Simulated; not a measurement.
# Vibrations at H_i in Li9S3N (Pm-3m)

Aim: the vibrational modes that H_i brings to Li9S3N (Pm-3m) at charge +1. Model: a cell of 156 host atoms with 1 H put in, relaxed beforehand.

Main program and level: unnamed code; plane-wave PAW DFT, PBEsol; finite-displacement force constants among the atoms nearest to a defect, the others at rest.

**1. Starting point**

The cell holds 157 atoms: 108 Li, 36 S, 12 N and 1 H. Its edges and angles: a = 12.197 Å, b = 15.428 Å, c = 10.909 Å, α = 90.0°, β = 90.0°, γ = 108.4°. It derives from Li9S3N (space group Pm-3m). Nearest the centre at fractional (0.563, 0.391, 0.441): H157 at 1.17 Å, Li26 at 1.30 Å, S69 at 1.37 Å, Li44 at 2.24 Å, Li21 at 2.48 Å, Li102 at 2.63 Å, Li3 at 2.73 Å, N77 at 2.74 Å. The cell carries charge +1.

The cell's shortest repeat is 10.9 Å.

**2. Vibrational modes, charge +1**

Displacing only the atoms next to the defect is far cheaper than the whole cell and serves for modes that stay there; each atom costs up to six self-consistent solves.

The 6 atoms nearest to the defect's light atom are displaced in turn, the others stay at rest.

phon.qp1/input.yaml

```yaml
crystal:
  lattice:
    - [10.90945604, 5.45472802, 0.0]
    - [-10.90945604, 10.90945604, 0.0]
    - [0.0, 0.0, 10.90945604]
  atoms:
    - { symbol: Li, position: [0.00123942362, 0.10814182079, 0.39100477276] }
    - { symbol: Li, position: [0.32859045342, 0.44559748862, 0.39201294318] }
    - { symbol: Li, position: [0.67344356019, 0.26766383243, 0.3820292759] }
    - { symbol: Li, position: [0.14489064513, 0.0362276216, 0.10792151263] }
    - { symbol: Li, position: [0.47766655848, 0.37070440019, 0.10748719574] }
    - { symbol: Li, position: [0.81221593744, 0.20231393875, 0.10797349622] }
    - { symbol: Li, position: [0.18969648376, 0.2971327517, 0.39026630542] }
    - { symbol: Li, position: [0.5205150611, 0.12948416337, 0.39191911057] }
    - { symbol: Li, position: [0.86357844819, 0.46300750873, 0.38492194877] }
    - { symbol: Li, position: [0.00095689676, 0.39166203742, 0.10777202922] }
    - { symbol: Li, position: [0.33435271302, 0.22523979485, 0.10832914746] }
    - { symbol: Li, position: [0.66668171697, 0.05833393981, 0.10816046113] }
    - { symbol: Li, position: [0.00057218049, 0.10816275546, 0.10795321681] }
    - { symbol: Li, position: [0.33254441447, 0.44281827961, 0.10785871915] }
    - { symbol: Li, position: [0.66805306307, 0.27542834741, 0.10739374287] }
    - { symbol: Li, position: [0.18986228461, 0.29738010421, 0.10800695244] }
    - { symbol: Li, position: [0.52247907052, 0.13107324693, 0.10843403358] }
    - { symbol: Li, position: [0.85613519777, 0.46392103305, 0.10764597342] }
    - { symbol: Li, position: [0.00240204271, 0.24935984129, 0.24682281852] }
    - { symbol: Li, position: [0.33159861799, 0.08137252687, 0.24887229604] }
    - { symbol: Li, position: [0.66720709801, 0.41767319384, 0.24217248078] }
    - { symbol: Li, position: [0.00340440521, 0.38969664809, 0.39185269113] }
    - { symbol: Li, position: [0.33310235391, 0.22328059572, 0.39203041286] }
    - { symbol: Li, position: [0.66693509885, 0.05804424273, 0.39066746962] }
    - { symbol: Li, position: [0.14488211551, 0.03589560423, 0.39130619391] }
    - { symbol: Li, position: [0.46551993354, 0.37167693702, 0.38170127354] }
    - { symbol: Li, position: [0.81739450032, 0.20066716984, 0.39193013983] }
    - { symbol: S, position: [0.00104259727, 0.25016006126, -0.00023872824] }
    - { symbol: S, position: [0.3345672277, 0.08459998241, -0.00023842475] }
    - { symbol: S, position: [0.66672479604, 0.41715164332, -0.00025440549] }
    - { symbol: S, position: [0.16824385277, 0.1670731237, 0.24962369368] }
    - { symbol: S, position: [0.50000406721, 0.00118462012, 0.24988791647] }
    - { symbol: S, position: [0.83522776335, 0.33292184729, 0.24954853224] }
    - { symbol: S, position: [0.16658734988, 0.41709325321, 0.24937351245] }
    - { symbol: S, position: [0.50343656533, 0.25352202813, 0.25316501653] }
    - { symbol: S, position: [0.83422283564, 0.08341679902, 0.24953562541] }
    - { symbol: "N", position: [0.0003233809, 0.00015269042, -0.00024251414] }
    - { symbol: "N", position: [0.33426520016, 0.33408534286, -0.00024498192] }
    - { symbol: "N", position: [0.66718031953, 0.16738756512, -0.00024563903] }
    - { symbol: Li, position: [0.00056756917, 0.10815925195, 0.89156123745] }
    - { symbol: Li, position: [0.33253903103, 0.44281657664, 0.891656809] }
    - { symbol: Li, position: [0.668056596, 0.27542083324, 0.89208884353] }
    - { symbol: Li, position: [0.14487934129, 0.03589848586, 0.60821069354] }
    - { symbol: Li, position: [0.46559801132, 0.37168090871, 0.6177205561] }
    - { symbol: Li, position: [0.8173704012, 0.20067694374, 0.60760745875] }
    - { symbol: Li, position: [0.18986363224, 0.2973776803, 0.89150978314] }
    - { symbol: Li, position: [0.52247360001, 0.13107219639, 0.89108447522] }
    - { symbol: Li, position: [0.85613144969, 0.46391787923, 0.89185905692] }
    - { symbol: Li, position: [0.0034111814, 0.3896883193, 0.60764945179] }
    - { symbol: Li, position: [0.33311124261, 0.22330230479, 0.6075054638] }
    - { symbol: Li, position: [0.66694045072, 0.05803414982, 0.60882309003] }
    - { symbol: Li, position: [0.00123349901, 0.10814144394, 0.60850170696] }
    - { symbol: Li, position: [0.3286122024, 0.44557760148, 0.60751830548] }
    - { symbol: Li, position: [0.67343188424, 0.2677172803, 0.61740549412] }
    - { symbol: Li, position: [0.18968390974, 0.29713016867, 0.6092293869] }
    - { symbol: Li, position: [0.52054495698, 0.12950070916, 0.60762217167] }
    - { symbol: Li, position: [0.86361470103, 0.46301363766, 0.61462165331] }
    - { symbol: Li, position: [0.00241059809, 0.24936094433, 0.75269324546] }
    - { symbol: Li, position: [0.33161695823, 0.08139599403, 0.75062000405] }
    - { symbol: Li, position: [0.66718265219, 0.41765377622, 0.75733717469] }
    - { symbol: Li, position: [0.00095452279, 0.3916581685, 0.89174175295] }
    - { symbol: Li, position: [0.33435578194, 0.22523594549, 0.89119301036] }
    - { symbol: Li, position: [0.66668118658, 0.05833607464, 0.89135170555] }
    - { symbol: Li, position: [0.14489557256, 0.0362314153, 0.89159018151] }
    - { symbol: Li, position: [0.477654708, 0.37070352114, 0.89199345092] }
    - { symbol: Li, position: [0.81222110042, 0.20231042976, 0.89154311609] }
    - { symbol: S, position: [0.00266949319, 0.24972783627, 0.49975200237] }
    - { symbol: S, position: [0.33367469692, 0.08365363157, 0.49976491742] }
    - { symbol: S, position: [0.66824288302, 0.41867766352, 0.49976601688] }
    - { symbol: S, position: [0.16823831609, 0.16707622545, 0.74989136948] }
    - { symbol: S, position: [0.5000145798, 0.00118293209, 0.74962470325] }
    - { symbol: S, position: [0.83522710833, 0.33291892278, 0.74995746575] }
    - { symbol: S, position: [0.16658365529, 0.41708860663, 0.75013870018] }
    - { symbol: S, position: [0.50343461735, 0.25352247161, 0.74634886145] }
    - { symbol: S, position: [0.83422035398, 0.08341378144, 0.74997716651] }
    - { symbol: "N", position: [0.00045219049, 0.00016606905, 0.49975639825] }
    - { symbol: "N", position: [0.33350694371, 0.33491206314, 0.49974819703] }
    - { symbol: "N", position: [0.66878911165, 0.16709945952, 0.49975125122] }
    - { symbol: Li, position: [-0.00044407674, 0.61023165812, 0.39189282169] }
    - { symbol: Li, position: [0.33324601145, 0.94191454258, 0.39123996068] }
    - { symbol: Li, position: [0.66644333657, 0.7758538054, 0.39091871452] }
    - { symbol: Li, position: [0.14373699713, 0.537004914, 0.10803855924] }
    - { symbol: Li, position: [0.47808619143, 0.87030995899, 0.10811883425] }
    - { symbol: Li, position: [0.81097884832, 0.70327052342, 0.10840686129] }
    - { symbol: Li, position: [0.1882387778, 0.79807639607, 0.39136271459] }
    - { symbol: Li, position: [0.51766455765, 0.63296887353, 0.39176051843] }
    - { symbol: Li, position: [0.85545090915, 0.9639972763, 0.39137140182] }
    - { symbol: Li, position: [-0.00011017835, 0.89191984736, 0.10803442574] }
    - { symbol: Li, position: [0.33283713664, 0.7262017328, 0.10794368618] }
    - { symbol: Li, position: [0.66560163184, 0.55923514568, 0.10755460491] }
    - { symbol: Li, position: [-0.00078992339, 0.60908130693, 0.108308605] }
    - { symbol: Li, position: [0.33348047847, 0.94217880155, 0.10796924044] }
    - { symbol: Li, position: [0.66675429652, 0.77590185408, 0.10814455205] }
    - { symbol: Li, position: [0.1883372615, 0.79794850486, 0.10797406137] }
    - { symbol: Li, position: [0.52124009635, 0.63206350736, 0.10791605631] }
    - { symbol: Li, position: [0.85541676413, 0.96390551326, 0.1081231151] }
    - { symbol: Li, position: [0.00118392153, 0.75221337822, 0.2492407095] }
    - { symbol: Li, position: [0.3315016639, 0.5857482962, 0.24699712724] }
    - { symbol: Li, position: [0.66678803233, 0.91685611665, 0.24946797446] }
    - { symbol: Li, position: [-5.002938e-05, 0.89201087434, 0.39129168802] }
    - { symbol: Li, position: [0.33231297691, 0.72619339016, 0.39104983403] }
    - { symbol: Li, position: [0.66185035595, 0.56392437589, 0.38513111239] }
    - { symbol: Li, position: [0.14337381962, 0.5371844654, 0.39046263713] }
    - { symbol: Li, position: [0.47804260666, 0.87020111364, 0.39138567907] }
    - { symbol: Li, position: [0.81211661722, 0.70402146496, 0.39177948608] }
    - { symbol: S, position: [-0.0010695853, 0.74975291022, -0.00024710841] }
    - { symbol: S, position: [0.33247710105, 0.58418774287, -0.00024802683] }
    - { symbol: S, position: [0.66672289787, 0.9171820718, -0.00024138792] }
    - { symbol: S, position: [0.16530430145, 0.66721544613, 0.24963998532] }
    - { symbol: S, position: [0.49832057597, 0.5014965719, 0.24954576128] }
    - { symbol: S, position: [0.83332154717, 0.83313865757, 0.2499057426] }
    - { symbol: S, position: [0.16675402921, 0.91717995945, 0.24951206908] }
    - { symbol: S, position: [0.49927228811, 0.7508469149, 0.2495886394] }
    - { symbol: S, position: [0.83017731829, 0.58096521875, 0.25226026209] }
    - { symbol: "N", position: [-0.0005941767, 0.500253953, -0.00024494938] }
    - { symbol: "N", position: [0.3331188949, 0.83415796228, -0.00024417642] }
    - { symbol: "N", position: [0.66620891137, 0.66704568571, -0.00024917872] }
    - { symbol: Li, position: [-0.00079186549, 0.60908162971, 0.89120421675] }
    - { symbol: Li, position: [0.333485163, 0.94218116821, 0.89153335375] }
    - { symbol: Li, position: [0.66675466432, 0.77590581351, 0.89136467666] }
    - { symbol: Li, position: [0.14336662287, 0.53718259704, 0.60905505955] }
    - { symbol: Li, position: [0.4780478688, 0.87020009587, 0.60811989678] }
    - { symbol: Li, position: [0.81212911276, 0.70402511921, 0.60772054172] }
    - { symbol: Li, position: [0.18833980236, 0.7979527293, 0.89154009668] }
    - { symbol: Li, position: [0.52124251222, 0.63206256005, 0.8915829183] }
    - { symbol: Li, position: [0.85541482928, 0.96390031053, 0.89138828384] }
    - { symbol: Li, position: [-4.735784e-05, 0.89201122529, 0.60821594275] }
    - { symbol: Li, position: [0.33230863398, 0.72619598985, 0.60847222142] }
    - { symbol: Li, position: [0.66184783983, 0.56394977303, 0.61441042067] }
    - { symbol: Li, position: [-0.00044243498, 0.61024118225, 0.60760521055] }
    - { symbol: Li, position: [0.33325150269, 0.94191279637, 0.60828249373] }
    - { symbol: Li, position: [0.66644936524, 0.77585596388, 0.60859957789] }
    - { symbol: Li, position: [0.18823514786, 0.79807894684, 0.60813898645] }
    - { symbol: Li, position: [0.51765718198, 0.6329742631, 0.6077485504] }
    - { symbol: Li, position: [0.85544941624, 0.96399414432, 0.60814138917] }
    - { symbol: Li, position: [0.00119726245, 0.75222360942, 0.75027563699] }
    - { symbol: Li, position: [0.33149537937, 0.58574008293, 0.75251081929] }
    - { symbol: Li, position: [0.66678511239, 0.91686309431, 0.750045895] }
    - { symbol: Li, position: [-0.00010382568, 0.89192328845, 0.89148023231] }
    - { symbol: Li, position: [0.33283481223, 0.72620189293, 0.89156073975] }
    - { symbol: Li, position: [0.66559637199, 0.55922748507, 0.89195452917] }
    - { symbol: Li, position: [0.14372954268, 0.53700254861, 0.89146644884] }
    - { symbol: Li, position: [0.47808996633, 0.87030880358, 0.89139665313] }
    - { symbol: Li, position: [0.81097519964, 0.703269108, 0.89109907101] }
    - { symbol: S, position: [-0.00045249427, 0.75041923244, 0.4997495556] }
    - { symbol: S, position: [0.33098221967, 0.58480387076, 0.49976088087] }
    - { symbol: S, position: [0.66670973056, 0.91711659219, 0.49975084245] }
    - { symbol: S, position: [0.16529744107, 0.667217615, 0.7498699084] }
    - { symbol: S, position: [0.49831708696, 0.50149023526, 0.74995639946] }
    - { symbol: S, position: [0.83332791569, 0.83313827045, 0.74960443212] }
    - { symbol: S, position: [0.16675571645, 0.91718162594, 0.7499992085] }
    - { symbol: S, position: [0.49927439593, 0.75085150397, 0.74992190706] }
    - { symbol: S, position: [0.83017211541, 0.5809612042, 0.74725001697] }
    - { symbol: "N", position: [-0.0005807331, 0.49938822977, 0.49975748505] }
    - { symbol: "N", position: [0.33296339922, 0.83408764306, 0.49975723686] }
    - { symbol: "N", position: [0.66480831301, 0.66681669721, 0.49976049703] }
    - { symbol: H, position: [0.58315389224, 0.33410258644, 0.49959006806] }
  host:
    repeats: [1, 2, 2]
    atoms:
      - { symbol: Li, position: [0.0, 0.21696274, 0.78303726] }
      - { symbol: Li, position: [0.33333333, 0.8836294, 0.78303726] }
      # ... 37 more atoms of the perfect host
total_charge: 1
basis:
  ecutwfc: 420
  xc_grid: 2
hamiltonian:
  xc: pbesol
kpoints:
  mp_grid: { grid: [1, 1, 1] }
scf:
  occupations: { method: fermi_dirac, width: 0.01 }
  max_iter: 80
output: {}
checkpoint:
  read: "../qp1.relax_smeared.run"
  write: "../phon.qp1.run"
  compress: false
  write_wavefunctions: false
  write_every: 100000
phonons:
  supercell: [1, 1, 1]
  displaced_sites: [2, 25, 43, 53, 68, 156]
```

On the command line:

```console
dft run input.yaml --threads 4 --pin off --max-ram 7536MiB --backend cpu --events-out ev --progress --plain --runs-dir out
```

Numbers of over 12 decimals in the logs are rounded to 6 here.

Log:

```text
[... repeated set-up lines and file paths are left out, and long positions are rounded to six places ...]
Engine: dft, aarch64-unknown-linux-gnu
Pseudopotentials: kind: paw
Pseudopotential: Li, paw, valence charge 3, recommended cutoff 420 eV (normal), Li.paw
Pseudopotential: S, paw, valence charge 6, recommended cutoff 420 eV (normal), S.paw
Pseudopotential: N, paw, valence charge 5, recommended cutoff 420 eV (normal), N.paw
Pseudopotential: H, paw, valence charge 1, recommended cutoff 420 eV (normal), H.paw
Functional definition: PBEsol
  exchange = pbesol_x
  correlation = pbesol_c
Crystal: 157 atoms, lattice volume = 1947.604 Å³
Basis set: ecut = 420 eV, 38115 PW (Γ), exchange–correlation on 180×216×150 points (8 copies of the dense FFT grid, shifted against one another)
Bands: 457, of which v1, the nominal top of the filled ones, is band 300 counted from 1 (299 counted from 0)
Symmetry: 1 space group operations
k-points: 1
Non-local potential: Li, projectors of the file, l = 0: 3, l = 1: 2, l = 2: 1
Non-local potential: S, projectors of the file, l = 0: 2, l = 1: 2, l = 2: 2
Non-local potential: N, projectors of the file, l = 0: 2, l = 1: 2, l = 2: 1
Non-local potential: H, projectors of the file, l = 0: 2, l = 1: 1
PAW form: soft (Blöchl's): semilocal exchange-correlation on the pseudo side does not see the compensation charge
PAW frozen core: S, regenerated for the run's functional, and the local potential with it (the file was generated under x = pbe(κ = 0.804, μ = 0.219515), c = pbe(β = 0.066725))
[...]
[... 24 atoms left out ...]
  atom  69  S      0.00005988    -0.00083250    -0.00013223
  [... 7 atoms left out ...]
  atom  77  N      0.00150001     0.00049277     0.00004502
  [... 24 atoms left out ...]
  atom 102  Li     0.00016351     0.00000351     0.00018864
  [... 7 atoms left out ...]
  atom 110  S      0.00041527    -0.00021843     0.00005354
  [... 46 atoms left out ...]
  atom 157  H      0.00029892     0.00044494     0.00021658
  max |Σ_I F_I| component: 2.32e-6 eV/Å
--- Band table (eV) ---
  k-point 0: bands = ["-41.6033", "-41.6029", "-41.4965", "-41.4964", [... 449 left out ...] "11.6996", "11.7128", "11.7442", "11.7507"]
--- Phonons: 36 displaced members + reference (amplitude 0.0025 Å, Σ member SCF iterations 339) ---
  symmetry images taken by strict's conditions (phonons.symmetry_images: auto; settled by no image being taken that strict refuses)
  force constants formed among 6 of 157 sites (Li 2, Li 25, Li 43, Li 53, S 68, H 156); the other 151 at rest. The modes move the named sites alone.
  the frequencies, the zero-point energy and the sums are of the block with the acoustic sum rule laid on its rows. Row sums over every site: 9.9e-5 eV/Å² at the most
  transpose residual: 2.1e-5 eV/Å²
  largest component of a force at the reference: 8.3e-4 eV/Å on a named site, 1.5e-3 eV/Å on a site at rest
  frequencies among the named sites at Γ of the cell (cm⁻¹): 147.95 155.29 177.45 224.58 250.90 272.71 357.20 373.08 400.42 407.13 429.33 431.36 440.57 469.09 485.40 540.65 587.03 2250.32
  unstable modes among the named sites: 0
  frequencies as built, with no sum rule (cm⁻¹): 147.94 155.29 177.46 224.58 250.89 272.71 357.20 373.08 400.42 407.13 429.33 431.37 440.57 469.09 485.41 540.65 587.04 2250.32
  zero-point energy: 0.520762 eV/cell   skipped modes (ω ≤ 0): 0
  not written: the harmonic force-constant file, the file of eigenvectors (these modes' are written with the force constants), the density of states and the dispersion, which are of every site
[key lines of the parts left out:]
SCF converged after 2 iterations
Free energy (F): -58506.712270 eV
Fermi energy:    4.742397 eV
```

Wall time 16 min (4 threads of Arm Neoverse V1, shared host); peak memory 2.9 GiB.

The column dr2 measures how far the density is from self-consistency, as an energy; F and HF (Harris–Foulkes) agree once it is small.

Frequencies (cm⁻¹): 148, 155, 177, 225, 251, 273, 357, 373, 400, 407, 429, 431, 441, 469, 485, 541, 587, 2250.

The highest modes, neighbours within 0.3 cm⁻¹ together, with the atoms that hold the largest share of the mass-weighted motion:

```csv
mode (cm⁻¹),modes,mostly on,share
2250,1,H157,0.97
587,1,H157,0.68
541,1,H157,0.63
485,1,4 Li atoms,1.00
469,1,4 Li atoms,0.95
441,1,4 Li atoms,1.00
431,1,4 Li atoms,1.00
429,1,4 Li atoms,1.00
407,1,4 Li atoms,1.00
400,1,4 Li atoms,0.92
373,1,4 Li atoms,1.00
357,1,4 Li atoms,0.77
```

Displacements in the mode at 2250 cm⁻¹, the longest set to 1:

```
atom     x      y     z
H157  0.00   1.00  0.00
 S69  0.00  -0.03  0.00
```

The same force constants with one atom's mass changed (harmonic; one of equivalent atoms and modes; a selection: the three modes with most weight on each atom were tried, and rows pass where the shift fits the atom's share). 0.113 u is the muon, whose zero-point motion makes the harmonic value poor.

```
atom  mass (u)  new mass (u)  mode (cm⁻¹)  with the new mass (cm⁻¹)  old over new
H157     1.008         0.113         2250                      6615         0.340
H157     1.008         2.014         2250                      1617         1.392
H157     1.008         2.014          587                       502         1.168
H157     1.008         2.014          541                       464         1.166
H157     1.008         3.016         2250                      1342         1.677
Li26     6.940         6.015          431                       442         0.976
Li26     6.940         6.015          407                       415         0.980
 S69    32.060        33.968          178                       173         1.028
 S69    32.060        33.968          155                       151         1.028
 S69    32.060        33.968          148                       144         1.028
```

**3. Results**

| Item | Value |
| --- | --- |
| atoms displaced | 6 |
| highest modes | 2250, 587, 541, 485 cm⁻¹ |
| highest mode lies on | H157, share 0.97 |

In words: The highest mode among the displaced atoms lies at 2250 cm⁻¹, with a share of 0.97 on H157. More than 3 % above the host's highest zone-centre mode (586 cm⁻¹, from a linear-response run of the host's unit cell, which may be at another functional or a lower cutoff, so it is good to some per cent) lie 2250 cm⁻¹ (H157). A mode above the host's spectrum can't spread into the crystal, and holding atoms can only lower the highest mode, so that one is local unless the host has higher modes off the zone centre. In the relaxed cell the nearest neighbours of H157 are S69 at 1.39 Å, Li26 at 2.14 Å and Li44 at 2.14 Å. Deuterium moves the 2250 cm⁻¹ mode to 1617 cm⁻¹, a ratio of 1.392 against √2 = 1.414 for a hydrogen on a fixed wall. These values are harmonic: anharmonicity lowers a free stretch of hydrogen by some per cent, and for hydrogen in a short hydrogen bond or a bridge it is much larger. Limits: harmonic modes at zero temperature, the far atoms held, one cell of 157 atoms sampled at the zone centre, and PBEsol's own bond lengths, which move frequencies by a few per cent.

[Logs are printed without paths, hosts, clocks, repeated set-up lines and the standing remarks that a program may print on its own settings, such as how far it seeks lower states.]

[Hosts, paths, dates, database ids (printed as entryN), source tags and the programs' standing remarks are cut or masked in the printed files.]

[For some hosts the program warned that the k-mesh of the response run may be too coarse for force constants and the static dielectric constant; such warnings are not shown here.]
